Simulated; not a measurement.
## P (layers cut from the bulk crystal): band gap by G0W0 on PBE

Wanted: the gap of P (layers cut from the bulk crystal) with a many-body correction, and the time that it takes.

Program: an electronic-structure code. Level of theory: PBE, then G0W0 on it, plane waves, PAW. Results are calculated unless marked as measured.

### Step 1. The structure

The cell holds 4 atoms: 4 P. Its edges and angles: a = 4.439 Å, b = 3.297 Å, c = 27.400 Å, α = 90.0°, β = 90.0°, γ = 90.0°. It derives from P. Vacuum lies along c.

The structure was relaxed with PBE-D3(BJ). The runs that relaxed it are not among those shown. The default PAW set here is soft_2. Its files were made with PBE. The Coulomb interaction is cut off across the vacuum.

### Step 2. The PBE band structure

Levels along a band path and on the mesh show where this functional puts the band edges.

This step: DFT, PBE, plane waves, PAW.

Input file input.yaml:

```yaml
crystal:
  lattice:
    - [4.4390622987, 0.0, 0.0]
    - [0.0, 3.2970572555, 0.0]
    - [0.0, 0.0, 27.4]
  atoms:
    - { symbol: P, position: [0.4175124655, 0.3983795, 0.4612794121] }
    - { symbol: P, position: [0.0824875345, 0.8983795, 0.4612794121] }
    - { symbol: P, position: [0.9175124655, 0.8983795, 0.5387205879] }
    - { symbol: P, position: [0.5824875345, 0.3983795, 0.5387205879] }
  periodic: [true, true, false]
kpoints:
  mp_grid: { grid: [4, 6, 1] }
  band_path:
    path: [[0, 0, 0], [0.5, 0, 0], [0.5, 0.5, 0], [0, 0.5, 0], [0, 0, 0]]
    npoints: 10
hamiltonian:
  xc: pbe
scf:
  occupations: { method: fermi_dirac, width: 0.02 }
  n_extra_bands: 5
output:
  eigenvalues: true
  write_density: true
  write_potential: true
  elf: true
  volumetric_format: npy
```

Launch:

```console
$ dft run input.yaml --threads 2 --pin off --max-ram 92160MiB --backend cuda --events-out ev --progress --plain --runs-dir out --devices 1 --max-vram 13GiB  # rebuilt from the run's record
```

Numbers of over 12 decimals in the logs are rounded to 6 here.

Output:

```text
scf.n_extra_bands = 5 over 10 filled bands (N_el = 20.0): the run solves 15 bands
GPUs: using 1 of 1 available (devices: 1).
Engine: dft, x86_64-unknown-linux-gnu
Pseudopotentials: kind: paw
Pseudopotential: P, paw, valence charge 5, recommended cutoff 420 eV (normal), P.paw
Functional definition: PBE
  parameter kappa = 0.804
  parameter beta = 0.066725
  exchange = pbe_x(kappa = kappa, mu = beta*pi^2/3)
  correlation = pbe_c(beta = beta)
device memory: the entry about to start is reckoned to put 1.8 GiB on a device that reports 61.8 GiB free (of which the cap on the GPU budget leaves the run 13.0 GiB)
GPU FFT provider: cuFFT
GPU libraries: cuBLAS 13.8.2, cuFFT 12.4.0, cuSOLVER 12.3.4
Crystal: 4 atoms, lattice volume = 401.022 Å³
Basis set: ecut = 420 eV, 7891 PW (Γ)
Bands: 15, of which v1, the nominal top of the filled ones, is band 10 counted from 1 (9 counted from 0)
Symmetry: 8 space group operations
Space group: Pmna (ITA 53), of the structure as read, at distance tolerance 7.4e-5 Å
k-points: 12 of 24
Non-local potential: P, projectors of the file, l = 0: 2, l = 1: 2, l = 2: 2
PAW form: soft (Blöchl's): semilocal exchange-correlation on the pseudo side does not see the compensation charge
PAW one-centre angular grid: P, 110 points (default); XC on 64 Gauss nodes
Initial density: superposition of atomic densities (neutral atoms: chi_scale 0, normalization atom), corrected by the library's trained network
Initial wavefunctions: pseudopotential atomic-orbital guess
GPU buffer pool allocated for 138240 grid points (all kernels)
GPU transforms: local potential and band sums: pruned to the plane-wave sphere, on 30×24×192
Functional: x = pbe(κ = 0.804, μ = 0.219515), c = pbe(β = 0.066725)
SCF iter   1: F=—  HF=-3022.614362 eV  |F-HF|=—  |Δ(HF+E_count)|=         —  Δρ=1.20e-3  dr2=7.73e-3  ethr=1.77e-3  ⟨swp⟩=14.0  Hψ=1981  notcnv=0
preconditioner: auto → Resta (q_TF=auto, 1.655 Å⁻¹)  ε∞=1.8  [insulator: Δε(μ)=0.733 eV  Ē_g=9.225 eV  σ=0.020 eV  W_gap=1.00  n_scr=28 (ndim 8)  ℏωp=8.3 eV  f_vac=0.756  D(μ)=0.00/eV (n_scr^D=0)  ε∞_Penn≈1.8  vacuum switching on, ρ_ref=6.2e-3 e/Å³]
SCF iter   2: F=—  HF=-3022.613556 eV  |F-HF|=—  |Δ(HF+E_count)|=   8.06e-4  Δρ=4.94e-4  dr2=7.30e-4  ethr=3.86e-5  ⟨swp⟩=4.0  Hψ=624  notcnv=0
SCF iter   3: F=—  HF=-3022.613612 eV  |F-HF|=—  |Δ(HF+E_count)|=   5.64e-5  Δρ=2.33e-4  dr2=1.31e-4  ethr=3.65e-6  ⟨swp⟩=2.9  Hψ=360  notcnv=0
SCF iter   4: F=—  HF=-3022.613689 eV  |F-HF|=—  |Δ(HF+E_count)|=   7.70e-5  Δρ=4.82e-5  dr2=8.26e-6  ethr=6.53e-7  ⟨swp⟩=2.8  Hψ=366  notcnv=0
SCF iter   5: F=—  HF=-3022.613717 eV  |F-HF|=—  |Δ(HF+E_count)|=   2.80e-5  Δρ=1.04e-5  dr2=2.96e-7  ethr=4.13e-8  ⟨swp⟩=3.1  Hψ=386  notcnv=0
SCF iter   6: F=-3022.613717 eV  HF=-3022.613717 eV  |F-HF|=1.00e-8  |Δ(HF+E_count)|=   3.13e-7  Δρ=1.48e-6  dr2=1.52e-8  ethr=5.00e-10  ⟨swp⟩=7.2  Hψ=944  notcnv=0
SCF 1 converged in 6 iterations: F = -3022.613717 eV  dr2 = 1.52e-8
  greatest PAW one-centre occupation: 0.810 electrons in one spin orbital (limit 2), on the P atom at site 3 (counted from 0), in its partial waves of l = 0
device memory: the entry about to start is reckoned to put 3.1 GiB on a device that reports 57.8 GiB free (of which the cap on the GPU budget leaves the run 13.0 GiB)
NSCF: frozen V_eff on 41 k-points, pencils in batches of 32, up to order 68
WARN: The output density's exchange-correlation potential varies sharply where the density is thin. Do not read a vacuum level from v_tot or v_xc, or from such a field of the output density. On a cell that repeats whose density bears no net charge and no dipole along the vacuum's axis use v_es (v_loc + v_h of the components); under efield.dipole_correction with no amplitude use v_es + v_field, which holds any externa [...]
SCF converged after 6 iterations
Free energy (F): -3022.613717 eV
Harris-Foulkes:  -3022.613717 eV  (|F-HF|=1.00e-8)
Internal energy: -3022.613717 eV  (E = F + TS)
E sigma→0 (E₀):  -3022.613717 eV
Fermi energy:    -4.542745 eV
--- Per-component energies (eV) ---
  E_band       = -222.447700
  E_kinetic    = 280.171460
  E_local      = -13766.537606  (includes V_loc(G=0)·N_el)
  E_nonlocal   = 135.764520
  E_hartree    = 6699.928145
  E_xc         = -244.903425
  E_vxc        = -241.557142  (∫ρ·V_xc dr)
  E_paw        = -2277.353005  (= ΣΔE_a)
  E_vpaw       = -30.140847  (= ΣTr[D̂ρ^β])
  E_aug_tail   = 0.000013  (compensation charges beyond the density's cutoff)
  E_ewald      = 6150.316180
  E_smearing   = -0.000000  (= −TS)
  E_closure    = -0.000000  (closes the sum)
  Σ components = -3022.613717   (vs F -3022.613717, Δ=0.00e0)
--- Band table (eV; the first three rows and the last of 12) ---
  k-point 0: bands = [... 6 lower, -8.3929, -6.7819, -6.6937, -4.9103, -4.1752, -3.3683, -2.2179, -1.4739, ... 1 higher]
  k-point 1: bands = [... 6 lower, -9.3176, -7.7697, -6.6430, -5.0575, -3.8578, -2.8779, -1.0945 (-1.0945°), -0.7369, ... 1 higher]
  k-point 2: bands = [... 6 lower, -8.5110, -7.7091, -6.7835, -5.8922, -3.9358, -3.0046, -2.7301, -2.2375, ... 1 higher]
  k-point 11: bands = [... 6 lower, -9.7737, -9.7737, -6.2132, -6.2132, -2.5123, -2.5123, -0.6680, -0.6680, ... 1 higher]
  ° read free of the cell's end (the report's vacuum.weakly_bound_levels)
```

Wall time 3.4 s (1 × NVIDIA H100 80GB HBM3 (shared by 6 runs) with 2 threads of AMD EPYC 7R13 (Zen 3), shared host); peak memory 1 GiB; 3.1 s of CPU time.

The column dr2 measures how far the density is from self-consistency, as an energy; F and HF (Harris–Foulkes) agree once it is small.

This step gave:

* filled bands: 10
* gap: 0.7338 eV
* valence top at: k = (0.000, 0.050, 0.000)
* conduction bottom at: Γ
* least direct gap: 0.7351 eV
* cell height: 27.4 Å
* thickness between outer atoms: 2.122 Å
* ionisation potential (top face): 4.909 eV
* electron affinity (top face): 4.175 eV

Over mesh and path the gap is 0.734 eV, from k = (0.000, 0.050, 0.000) to k = Γ. The least direct gap found is 0.735 eV, at k = Γ. The program's warnings for this run: xc potential rough in thin density.

Electronic bands along the path, in eV, zero at the top of the highest nominally filled band:

```
  point  band 7  band 8  band 9  band 10  band 11  band 12  band 13  band 14
      Γ   -3.48   -1.87   -1.78     0.00     0.73     1.54     2.69     3.44
halfway   -3.23   -1.98   -1.46    -0.59     1.75     2.06     2.10     3.15
      X   -2.58   -2.58   -1.05    -1.05     2.07     2.07     3.46     3.46
halfway   -2.92   -2.92   -1.49    -1.49     2.85     2.85     3.63     3.63
      S   -4.86   -4.86   -1.30    -1.30     2.40     2.40     4.24     4.24
halfway   -3.79   -3.79   -1.42    -1.42     1.77     1.77     3.05     3.05
      Y   -2.74   -2.74   -2.03    -2.03     1.28     1.28     1.94     1.94
halfway   -4.06   -2.97   -1.69    -0.47     1.24     1.44     3.25     3.60
      Γ   -3.48   -1.87   -1.78     0.00     0.73     1.54     2.69     3.44
```

ELF in the ca plane at fractional y = 0.398, with atoms of P within 0.2 Å of it. It is the smooth field of the valence electrons, not physical close to the nuclei.

Ten even steps from '0' (0.00) to '9' (0.97), each cell a mean:
```
00000000000000000000000000000121100000000000
00000000000000000000000000002444210000000000
00000000000000000000001221124565532100000000
00000000000000000000257876546522575310000000
00000000000000000013689998878400698631000000
00000000000000000025899964799613999852000000
00000000000000000014799810488878999851000000
00000000000000000002478610376679997520000000
00000000000000000000135544553235542100000000
00000000000000000000012355531000000000000000
00000000000000000000000123210000000000000000
00000000000000000000000011100000000000000000
```
Columns run along c (16.0 Å, from fractional 0.14 to 0.72 of the cell), rows up along a (4.4 Å). Atoms in or near the plane, at fractional coordinates: P at (0.46, 0.42), P at (0.54, 0.58).

Electrostatic potential energy in the ca plane at fractional y = 0.398, with atoms of P within 0.2 Å of it. With pseudopotentials it is smooth inside the atoms' cores, unlike the true potential.

Ten even steps from '0' (-53 eV) to '9' (0 eV), each cell a mean:
```
99999999999999999999999999999999999999999999
99999999999999999999999999999988999999999999
99999999999999999999999999998755789999999999
99999999999999999999999998987300389999999999
99999999999999999999999865786000179999999999
99999999999999999999998400276100279999999999
99999999999999999999997100067533689999999999
99999999999999999999997200168878899999999999
99999999999999999999998632589999999999999999
99999999999999999999999877899999999999999999
99999999999999999999999999999999999999999999
99999999999999999999999999999999999999999999
```
Columns run along c (16.0 Å, from fractional 0.14 to 0.72 of the cell; values clipped at the 3rd and 97th percentile), rows up along a (4.4 Å). Atoms in or near the plane, at fractional coordinates: P at (0.46, 0.42), P at (0.54, 0.58).

[end of part 1 of 2]

[Paths, hosts, dates, memory and timing lines, banners, echoed tables and standing remarks are left out of the program output.]

[Logs are printed without paths, hosts, clocks, repeated set-up lines and the standing remarks that a program may print on its own settings, such as how far it seeks lower states.]

[Runs of the session that timed out or met a known fault of the program may be left out.]

[Cells called generated may have been cut or substituted from an entry of the Crystallography Open Database or the Materials Project.]

[Hosts, paths, dates, database ids (printed as entryN), source tags and the programs' standing remarks are cut or masked in the printed files.]
